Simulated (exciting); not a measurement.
Consider CaClF (Rorisite), space group P4/nmm.

```xyz
6
Lattice="3.8940 0.0000 0.0000 0.0000 3.8940 0.0000 0.0000 0.0000 6.8180" Properties=species:S:1:pos:R:3 pbc="T T T"
Ca    0.0000    1.9470    5.4803
Ca    1.9470    0.0000    1.3377
Cl    0.0000    1.9470    2.4327
Cl    1.9470    0.0000    4.3853
F     1.9470    1.9470    0.0000
F     0.0000    0.0000    0.0000
```

Absorber: atom 5, with 4 Ca at 2.36 Å (tetrahedral, site symmetry -4m2). Method: exciting, all-electron LAPW+lo, LDA, exchange and screened direct term (singlet BSE), 4×4×2 shifted k points, 46 conduction bands, |G+q| up to 3 bohr⁻¹, full RPA screening with nempty = 76, Lorentzian half width 0.45 eV.

**Question.** Predict the F K near-edge structure at this level.

Bound core exciton? Yes on this mesh: the first bright state (over 5 % of the brightest) lies at -0.81 eV from the Kohn–Sham onset and at -1.08 eV from the lowest bare transition of its own mesh; weaker or dark states reach down to -1.14 eV. Maxima (height): -0.5 eV (1.00), 5.4 eV (0.38), 9.7 eV (0.21) and 12.9 eV (0.22).

Energy from the Kohn–Sham onset, core level to the lowest empty state found on the meshes used; Im ε in relative units:

| E (eV) | Im ε |
| --- | --- |
| -4.5 | 0.02 |
| -4.0 | 0.03 |
| -3.5 | 0.03 |
| -3.0 | 0.05 |
| -2.5 | 0.07 |
| -2.0 | 0.12 |
| -1.5 | 0.24 |
| -1.0 | 0.63 |
| -0.5 | 1.00 |
| 0.0 | 0.70 |
| 0.5 | 0.41 |
| 1.0 | 0.30 |
| 1.5 | 0.24 |
| 2.0 | 0.21 |
| 2.5 | 0.23 |
| 3.0 | 0.26 |
| 3.5 | 0.26 |
| 4.0 | 0.29 |
| 4.5 | 0.32 |
| 5.0 | 0.34 |
| 5.5 | 0.38 |
| 6.0 | 0.32 |
| 6.5 | 0.23 |
| 7.0 | 0.17 |
| 7.5 | 0.13 |
| 8.0 | 0.12 |
| 8.5 | 0.13 |
| 9.0 | 0.16 |
| 9.5 | 0.21 |
| 10.0 | 0.19 |
| 10.5 | 0.14 |
| 11.0 | 0.11 |
| 11.5 | 0.10 |
| 12.0 | 0.11 |
| 12.5 | 0.17 |
| 13.0 | 0.21 |
| 13.5 | 0.17 |
| 14.0 | 0.15 |
| 14.5 | 0.15 |
| 15.0 | 0.14 |
| 15.5 | 0.11 |
| 16.0 | 0.09 |
| 16.5 | 0.10 |
| 17.0 | 0.11 |
| 17.5 | 0.10 |
| 18.0 | 0.09 |
| 18.5 | 0.08 |
| 19.0 | 0.08 |

With 32 k points the binding energies are rough, and fine structure above the first lines is partly noise of the mesh. The kernel cutoff is low for a compact core orbital, so the effect of exchange is a lower bound. The zero comes from the unshifted 4×4×3 ground-state mesh; it is exact only where the band minimum lies on that mesh. The structure is a published determination, not relaxed.

Wall times in the study that this comes from, which may hold more runs than are used here (exciting, LDA, LAPW, CaClF, 6 atoms), all on 2 MPI ranks of Arm Neoverse V1, shared host:

| run | k-mesh | empty bands | runs | wall time |
| --- | --- | --- | --- | --- |
| SCF | 4×4×3 | – | 2 | 75 to 90 s each |
| core-level BSE | 4×4×2 | 46 | 1 | 29 min |

Each time is that of one step. Some steps read the files of earlier runs, which need not all be listed here.

[Banner, clock and machine lines of the logs are left out without a mark of their own.]

[Logs are printed without paths, hosts, clocks, repeated set-up lines and the standing remarks that a program may print on its own settings, such as how far it seeks lower states.]

[Hosts, paths, dates, database ids (printed as entryN), source tags and the programs' standing remarks are cut or masked in the printed files.]
